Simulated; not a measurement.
Computed results, one entry a study.

### CsH (Fm-3m): from the cell to its phonons

The structure is cubic, space group Fm-3m (No. 225). The conventional cell has a = 6.252 Å, b = 6.252 Å, c = 6.252 Å, α = 90.00°, β = 90.00°, γ = 90.00°. Cs has 6 H at 3.13 Å nearest. Nearest to H lie 6 Cs at 3.13 Å. Farther neighbours are not listed.

```xyz
2
Lattice="0.0000 3.1261 3.1261 3.1261 0.0000 3.1261 3.1261 3.1261 0.0000" Properties=species:S:1:pos:R:3 pbc="T T T"
Cs    0.0000    0.0000    0.0000
H     3.1261    3.1261    3.1261
```

| Quantity | Value |
| --- | --- |
| method | DFT PBEsol, scalar-relativistic, plane waves, PAW |
| program | unnamed code |
| settings of one run | cutoff 420 eV, 8×8×8 k-mesh, 4×4×4 q-mesh, fixed occupations |
| cost | 3 runs, 65 s in all on 4 threads of Intel Xeon Platinum 8488C (Sapphire Rapids), shared host (the runs of this entry) |
| notes | The database entry behind the starting cell differs from later determinations by our own check (0.1 to 0.3 % short, probably kX units). Spin-orbit coupling is left out, which can matter for the heavy elements here. With the macroscopic field of the longitudinal modes the top of the zone-centre spectrum lies at 689 cm⁻¹, against 402 cm⁻¹ without it. These are harmonic frequencies at zero temperature: anharmonic shifts, linewidths and thermal expansion are left out. |
| space group (within 0.01 Å) | Fm-3m |
| volume per atom | 30.6 Å³ |
| gap on the k-mesh | 2.06 eV |
| highest optical mode at the zone centre (no LO-TO term) | 402 cm⁻¹ |
| top of the zone-centre spectrum with the field | 689 cm⁻¹ |
| lowest optical zone-centre mode | 402 cm⁻¹ |
| mean high-frequency dielectric constant | 3.30 |
| mean static dielectric constant | 9.69 |
| largest Born charge (third of the trace) | 1.13 e |
| lowest mode on the q mesh (acoustic modes at Γ apart) | 26.2 cm⁻¹ |
| highest frequency on the path or at a solved wavevector | 699 cm⁻¹ |
| zero-point energy per atom | 52.4 meV |
| heat capacity at 300 K | 20.1 J/(mol atoms K) |
| vibrational entropy at 300 K | 36.4 J/(mol atoms K) |
| Debye temperature (second moment) | 694 K |
| imaginary modes on the 4×4×4 q mesh | none |

The structure is a minimum as far as tested: no mode is imaginary at the 8 irreducible wavevectors of the 4×4×4 mesh, and the softest away from the acoustic zeros lies at 26 cm⁻¹. Without the field, the optical modes at Γ form one degenerate level at 402 cm⁻¹.

[Logs are printed without paths, hosts, clocks, repeated set-up lines and the standing remarks that a program may print on its own settings, such as how far it seeks lower states.]

[Hosts, paths, dates, database ids (printed as entryN), source tags and the programs' standing remarks are cut or masked in the printed files.]
